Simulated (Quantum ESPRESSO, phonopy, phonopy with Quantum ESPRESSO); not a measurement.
# CaF2 (Fm-3m): a volume series of phonon spectra, part 8 of 8

Wanted: mode Grüneisen parameters of CaF2 and a free-energy fit over volumes.

Experimental results on record:
- heat capacity C_P per formula unit 68.7 J/mol/K near room temperature (given in “High-Throughput Prediction of Finite-Temperature Properties using the Quasi-Harmonic Approximation”, 2016, arXiv:1603.06924)

Quantum ESPRESSO 7.5; DFT PBE, scalar-relativistic, plane waves, GBRV ultrasoft pseudopotentials.

So far. Step 24 (Phonons, V/V0 0.97): No mode is imaginary beyond numerical noise along the path. The highest zone-centre mode (no LO–TO term) moved by +4.9 % for a volume change of -3.0 %. Step 24 (Phonons, V/V0 0.97): The time given is that of the 2 pw.x runs on displaced cells behind this step.

## Step 25: Self-consistent run, V/V0 1.05

A tight ground state at this cell gives the energy of this member; its pressure is the stress at this cutoff, which can carry an offset from the finite basis.

This step: DFT PBE, scalar-relativistic, plane waves, GBRV ultrasoft pseudopotentials (Quantum ESPRESSO 7.5).

System of this step: CaF2. The structure is cubic, space group Fm-3m (No. 225). Conventional cell: a = 5.599 Å, b = 5.599 Å, c = 5.599 Å, α = 90.00°, β = 90.00°, γ = 90.00°. Nearest to Ca lie 8 F at 2.42 Å. Nearest to F lie 4 Ca at 2.42 Å. Farther neighbours and most contacts between anions are not listed.

scf.in

```
&control
   calculation = 'scf'
   prefix = 'x'
   outdir = './tmp'
   pseudo_dir = './pseudo'
   tprnfor = .true.
   tstress = .true.
/
&system
   ibrav = 0
   nat = 3
   ntyp = 2
   ecutwfc = 45.0
   ecutrho = 270.0
   occupations = 'fixed'
   nbnd = 14
/
&electrons
   conv_thr = 1.0d-12
   mixing_beta = 0.7
   electron_maxstep = 100
/
ATOMIC_SPECIES
 Ca     40.0780  Ca.upf
 F      18.9984  F.upf
CELL_PARAMETERS angstrom
     0.000000000    2.799476946    2.799476946
     2.799476946    0.000000000    2.799476946
     2.799476946    2.799476946    0.000000000
ATOMIC_POSITIONS crystal
 Ca     0.000000000   0.000000000   0.000000000
 F      0.250000000   0.250000000   0.250000000
 F      0.750000000   0.750000000   0.750000000
K_POINTS automatic
 8 8 8 0 0 0
```

Command:

```bash
$ OMP_NUM_THREADS=1 mpirun -n 4 pw.x -nk 4 -in scf.in > scf.out
```

The program printed:

```text
[banner, memory and clock lines left out]
Program PWSCF v.7.5

     Message from routine setup:
     using ibrav=0 with symmetry is DISCOURAGED, use correct ibrav instead

     G-vector sticks info

     bravais-lattice index     =            0
     lattice parameter (alat)  =       7.4815  a.u.
     unit-cell volume          =     296.1129 (a.u.)^3
     number of atoms/cell      =            3
     number of atomic types    =            2
     number of electrons       =        24.00
[...]
atom    3 type  2   force =     0.00000000   -0.00000000    0.00000000

     Total force =     0.000000     Total SCF correction =     0.000000

     Computing stress (Cartesian axis) and pressure

          total   stress  (Ry/bohr**3)                   (kbar)     P=      -33.93
[...]
0.00000000  -0.00023062   0.00000000            0.00      -33.93        0.00
   0.00000000   0.00000000  -0.00023062            0.00        0.00      -33.93

     XML data file, charge density, pseudopotentials, collected wavefunctions
[key lines of the parts left out:]
!    total energy              =    -172.70813974 Ry
convergence has been achieved in  15 iterations
```

Wall time 8.3 s (4 MPI ranks of Arm Neoverse N1, shared host); 30 s of CPU time.

The run ends at a pressure of -3.39 GPa.

## Step 26: Born charges and dielectric tensor

In a polar crystal the Born charges and ε∞ give the long-range dipole term that a finite supercell misses. They are those of this k-mesh and were not tested on a denser one; where the gap is small they converge slowly, and the LO modes with them.

ph.in

```
phonons
&inputph
   prefix = 'x'
   outdir = './tmp'
   fildyn = 'x.dyn'
   tr2_ph = 1.0d-18
   epsil = .true.
/
0.000000000 0.000000000 0.000000000
```

scf.in is that of step 25.

Command:

```bash
$ OMP_NUM_THREADS=1 mpirun -n 4 ph.x -nk 4 -in ph.in > ph.out
```

The program printed:

```text
[banner, memory and clock lines left out]
Program PHONON v.7.5

     ./tmp/x.save/

     IMPORTANT: XC functional enforced from input :
     Exchange-correlation= PBE
                           (   1   4   3   4   0   0   0)
     Any further DFT definition will be discarded
     Please, verify this is what you really want

     G-vector sticks info

     Check: negative core charge=   -0.000001
     Reading collected, re-writing distributed wavefunctions in ./tmp/

     Number and degeneracy of irreps per q-point
       N         xq(1)         xq(2)         xq(3)   N irreps
[...]
freq (    1) =       0.286779 [THz] =       9.565934 [cm-1]
     freq (    2) =       0.286779 [THz] =       9.565934 [cm-1]
     freq (    3) =       0.286779 [THz] =       9.565934 [cm-1]
[...]
freq (    8) =       8.499647 [THz] =     283.517697 [cm-1]
     freq (    9) =       8.499647 [THz] =     283.517697 [cm-1]
 **************************************************************************

     Mode symmetry, O_h (m-3m)  point group:

     freq (   1-   3) =          9.6  [cm-1]   --> T_1u G_15  G_4- I
     freq (   4-   6) =        197.2  [cm-1]   --> T_1u G_15  G_4- I
     freq (   7-   9) =        283.5  [cm-1]   --> T_2g G_25' G_5+ R
```

It took 2.1 min on 4 MPI ranks; 8.3 min of CPU time.

ε∞:

```
2.23 0.00 0.00
0.00 2.23 0.00
0.00 0.00 2.23
```

The Born charges sum to zero within 0.0015 e; the rest is removed before use. Acoustic frequencies in this log differ from zero by the error of the sum rule, which ph.x does not impose.

## Step 27: Forces on a displaced cell

One atom (for the harmonic constants) or a pair of atoms (for the cubic ones) is moved by a few hundredths of an ångström; the forces on all atoms give a column of force constants. The threshold is tight because the forces are small.

System of this step: CaF2. Symmetry: Imm2, No. 44, orthorhombic system. Conventional cell: a = 7.918 Å, b = 11.198 Å, c = 7.918 Å, α = 90.00°, β = 90.00°, γ = 90.00°. Ca has 8 F at 2.41 to 2.44 Å nearest. Ca has 8 F at 2.42 Å nearest. Nearest to Ca lie 8 F at 2.42 Å. Nearest to F lie 4 Ca at 2.41 to 2.42 Å. Farther neighbours and most contacts between anions are not listed.

disp-00001.in

```
&control
   calculation = 'scf'
   prefix = 'x'
   outdir = './tmp'
   pseudo_dir = './pseudo'
   tprnfor = .true.
   disk_io = 'none'
/
&system
   ibrav = 0
   nat = 24
   ntyp = 2
   ecutwfc = 45.0
   ecutrho = 270.0
   occupations = 'fixed'
   nbnd = 98
/
&electrons
   conv_thr = 1.0d-11
   mixing_beta = 0.7
   electron_maxstep = 100
/
ATOMIC_SPECIES
 Ca     40.0780  Ca.upf
 F      18.9984  F.upf
CELL_PARAMETERS angstrom
     0.000000000    5.598953892    5.598953892
     5.598953892    0.000000000    5.598953892
     5.598953892    5.598953892    0.000000000
ATOMIC_POSITIONS crystal
 Ca     0.002525853   0.000000000   0.000000000
 Ca     0.500000000   0.000000000   0.000000000
 Ca     0.000000000   0.500000000   0.000000000
 Ca     0.500000000   0.500000000   0.000000000
 Ca     0.000000000   0.000000000   0.500000000
 Ca     0.500000000   0.000000000   0.500000000
 Ca     0.000000000   0.500000000   0.500000000
 Ca     0.500000000   0.500000000   0.500000000
 F      0.125000000   0.125000000   0.125000000
 F      0.625000000   0.125000000   0.125000000
 F      0.125000000   0.625000000   0.125000000
 F      0.625000000   0.625000000   0.125000000
 F      0.125000000   0.125000000   0.625000000
 F      0.625000000   0.125000000   0.625000000
 F      0.125000000   0.625000000   0.625000000
 F      0.625000000   0.625000000   0.625000000
 F      0.375000000   0.375000000   0.375000000
 F      0.875000000   0.375000000   0.375000000
 F      0.375000000   0.875000000   0.375000000
 F      0.875000000   0.875000000   0.375000000
 F      0.375000000   0.375000000   0.875000000
 F      0.875000000   0.375000000   0.875000000
 F      0.375000000   0.875000000   0.875000000
 F      0.875000000   0.875000000   0.875000000
K_POINTS automatic
 3 3 3 0 0 0
```

Command:

```bash
$ OMP_NUM_THREADS=1 mpirun -n 2 pw.x -nk 2 -in disp-00001.in > disp-00001.out
```

The program printed:

```text
[banner, memory and clock lines left out]
Program PWSCF v.7.5

     Message from routine setup:
     using ibrav=0 with symmetry is DISCOURAGED, use correct ibrav instead

     G-vector sticks info

     bravais-lattice index     =            0
     lattice parameter (alat)  =      14.9631  a.u.
     unit-cell volume          =    2368.9030 (a.u.)^3
     number of atoms/cell      =           24
     number of atomic types    =            2
     number of electrons       =       192.00
[...]
atom    1 type  1   force =    -0.00000000   -0.00318289   -0.00318289
     atom    2 type  1   force =    -0.00000000    0.00143245    0.00143245
     atom    3 type  1   force =     0.00077468   -0.00051942    0.00065762
[...]
atom   23 type  2   force =     0.00010895    0.00024103    0.00024103
     atom   24 type  2   force =    -0.00016268    0.00017962    0.00017962

     Total force =     0.005600     Total SCF correction =     0.000000
     Message from routine punch:
     Nothing written, as per user request (disk_io='none')
[key lines of the parts left out:]
!    total energy              =   -1381.66502880 Ry
convergence has been achieved in  15 iterations
```

Wall time 7.2 min (2 MPI ranks); 14 min of CPU time.

## Step 28: Phonons, V/V0 1.05

This step: DFT PBE, scalar-relativistic, plane waves, GBRV ultrasoft pseudopotentials (phonopy with Quantum ESPRESSO 4.10.0 / 7.5).

Run time: 8.6 min. Hardware: 4 threads; 32 min of CPU time.

No mode is imaginary beyond numerical noise along the path. The highest zone-centre mode (no LO–TO term) moved by -7.4 % for a volume change of +5.0 %.

The time given is that of the 2 pw.x runs on displaced cells behind this step.

## Step 29: Mode Grüneisen parameters

This step: DFT PBE, scalar-relativistic, plane waves, GBRV ultrasoft pseudopotentials (phonopy 4.10.0).

Numbers from this step:

```
share of modes with a negative Grüneisen parameter : 0
```

Mean Grüneisen, by row:

```
T (K)  heat-capacity-weighted mean  root mean square
   50                        1.968             2.139
  100                        1.977             2.103
  200                        1.907             2.023
  300                        1.884             1.998
  500                         1.87             1.984
  800                        1.865             1.979
```

The mean mode Grueneisen parameter by wavenumber:

```
wavenumber (cm⁻¹)  mean mode Grueneisen parameter
                8                               -
               22                             1.3
               37                               2
               52                            1.28
               67                            1.56
               82                            1.48
               97                            1.31
              112                            1.54
              127                             2.1
              142                            2.12
              157                            2.11
              172                            2.02
              187                             2.2
              202                            2.29
              216                            2.32
              232                            2.29
              246                            2.16
              261                            1.81
              276                            1.78
              291                            1.69
              306                            1.59
              321                            1.43
              336                            1.17
              351                            1.17
              366                            1.12
              381                            1.09
              396                            1.08
              411                            1.07
              426                            1.07
              440                            1.08
```

Volume series, by row:

```
 V/V0  V (Å³/atom)  pressure (GPa)  E - E0 (meV/atom)  gap (eV)  zero-point energy (meV/atom)  lowest on the path (cm⁻¹)  highest at Gamma without the LO-TO term (cm⁻¹)
 0.97        13.51           2.555              3.341      7.32                         46.91                          0                                           321.2
0.985        13.72           1.233              0.841     7.229                          45.7                          0                                           313.6
    1        13.93           0.015                  0      7.14                          44.5                          0                                           306.4
1.015        14.14          -1.106              0.682     7.053                         43.33                          0                                           299.3
 1.03        14.35           -2.14              2.772     6.969                         42.18                          0                                           292.4
 1.05        14.63          -3.393              7.553      6.86                         40.68                          0                                           283.6
```

Table of optical frequency at Gamma without the LO-TO term by V/V0:

| V/V0 | mode 4 (cm⁻¹) | mode 7 (cm⁻¹) |
| --- | --- | --- |
| 0.9700 | 250 | 321 |
| 0.9850 | 240 | 314 |
| 1.0000 | 230 | 306 |
| 1.0150 | 220 | 299 |
| 1.0300 | 210 | 292 |
| 1.0500 | 197 | 284 |

Grüneisen at points, by row:

```csv
point,branch,frequency (cm⁻¹),mode Grüneisen parameter
Γ,4,229.6,2.88
Γ,6,306.4,1.57
Γ,9,449.4,1.08
X,1,113.4,5.16
X,2,159.7,3.2
X,4,177.6,1.7
X,6,306.4,1.16
X,7,315.6,1.68
X,9,377.6,1.18
U,1,130.9,4.13
U,2,171.1,1.52
U,3,185.1,2.6
U,4,196.6,2.35
U,5,221,2.02
U,6,272.6,1.33
U,7,302.8,1.84
U,8,317.8,1.27
U,9,360.7,1.23
K,1,130.9,4.13
K,2,171.1,1.52
K,3,185.1,2.6
K,4,196.6,2.35
K,5,221,2.02
K,6,272.6,1.33
K,7,302.8,1.84
K,8,317.8,1.27
K,9,360.7,1.23
L,1,137.6,0.82
L,3,232.5,2.93
L,4,256.8,2.51
L,6,260,1.8
L,8,320,1.28
L,9,338.1,0.55
W,1,135.5,4.05
W,2,149.3,3.37
W,3,186.8,2.15
W,4,243.8,0.87
W,6,255.9,2.34
W,8,343.2,1.36
W,9,348.7,1.27
```

## Step 30: Free-energy fit

Numbers from this step:

```yaml
volume_expansion_coefficient_at_300_k: 78.83 1e-6/K
isothermal_bulk_modulus_at_300_k: 66.78 GPa
c_p_at_300_k: 23.49 J/mol-atom/K
grueneisen_parameter_at_300_k: 2.024
```

Energy (each curve on its own zero) against volume; values in meV/atom:

| volume (Å³/atom) | static | F at 0 K | F at 300 K | F at 900 K |
| --- | --- | --- | --- | --- |
| 13.512 | 3.34 | 6.37 | 9.47 | 20.2 |
| 13.721 | 0.84 | 2.65 | 4.62 | 11.3 |
| 13.930 | 0 | 0.62 | 1.4 | 3.91 |
| 14.139 | 0.68 | 0.13 | -0.33 | -2.05 |
| 14.348 | 2.77 | 1.07 | -0.7 | -6.77 |
| 14.627 | 7.55 | 4.35 | 0.74 | -11.3 |

Phonopy-qha, vinet fit of F(V) at each temperature; no electronic free energy. Qha vinet, by row:

```
T (K)  fitted volume (Å³/atom)  alpha_V (1e-6/K)  B_T (GPa)  C_P (J/mol-atom/K)  Grueneisen
   75                    14.11             23.99      74.34               7.137       2.093
  100                    14.12             36.69      73.73               11.19       2.053
  125                    14.14             46.89      73.01               14.45       2.033
  150                    14.15             54.73      72.21               16.92        2.02
  175                    14.18             60.79      71.37               18.79       2.013
  200                     14.2             65.62       70.5                20.2        2.01
  225                    14.22             69.61       69.6                21.3        2.01
  250                    14.25             73.03      68.68               22.18       2.013
  275                    14.27             76.06      67.74               22.89       2.018
  300                     14.3             78.83      66.78               23.49       2.024
  325                    14.33             81.43       65.8                  24       2.031
  350                    14.36             83.92      64.81               24.45        2.04
  375                    14.39             86.36      63.79               24.86       2.049
  400                    14.42             88.79      62.76               25.23        2.06
  425                    14.45             91.22      61.71               25.57       2.071
```

Table of volume expansion coefficient, phonopy-qha, Vinet by temperature:

```csv
temperature (K),"volume expansion coefficient, phonopy-qha, Vinet (1e-6/K)"
75,24.0
100,36.7
125,46.9
150,54.7
175,60.8
200,65.6
225,69.6
250,73.0
275,76.1
300,78.8
325,81.4
350,83.9
375,86.4
400,88.8
425,91.2
```

The fit gives a volume expansion of 78.8 × 10⁻⁶/K at 300 K.

## Step 31: Results

```yaml
volume_expansion_coefficient_at_300_k: 78.83 1e-6/K
isothermal_bulk_modulus_at_300_k: 66.78 GPa
c_p_at_300_k: 23.49 J/mol-atom/K
grueneisen_parameter_at_300_k: 2.024
mean_mode_grueneisen_parameter_at_300_k: 1.88
```

What this shows: Near room temperature CaF2 expands by 78.8 × 10⁻⁶/K in volume by PBE, with C_P = 23.5 J/(mol K) per mole of atoms and B_T = 66.8 GPa. The q-mesh is coarse, and the expansion can converge slowly with it. The table stops at 425 K because beyond it the fitted volume comes within 1 % of the largest computed cell, where the fit loses its support. C_P at room temperature is 94 % of the classical 3R an atom. A measured heat capacity per formula unit near room temperature is 68.7 J/mol/K (arXiv:1603.06924); the calculated 70.5 J/mol/K differs by +3 %. The heat-capacity-weighted Grüneisen parameter goes from 1.97 at 50 K to 1.86 at 800 K. Weighting γ by the density of states and each mode's heat capacity at 300 K, modes below 150 cm⁻¹ give about 16 % of the sum of γC that drives the expansion, those up to 300 cm⁻¹ 68 % and the rest 16 %. Among the labelled points γ is largest for branch 1 at X (113 cm⁻¹, 5.2) and smallest for branch 9 at L (338 cm⁻¹, 0.55). The supercell is small: only its own wavevectors are exact, and branches between them are interpolated and can be misplaced.

[Logs are printed without paths, hosts, clocks, repeated set-up lines and the standing remarks that a program may print on its own settings, such as how far it seeks lower states.]

[Hosts, paths, dates, database ids (printed as entryN), source tags and the programs' standing remarks are cut or masked in the printed files.]

[A step with changed settings may run another functional than the one named; its input shows which.]

[Of the runs on displaced cells, only some may be shown.]
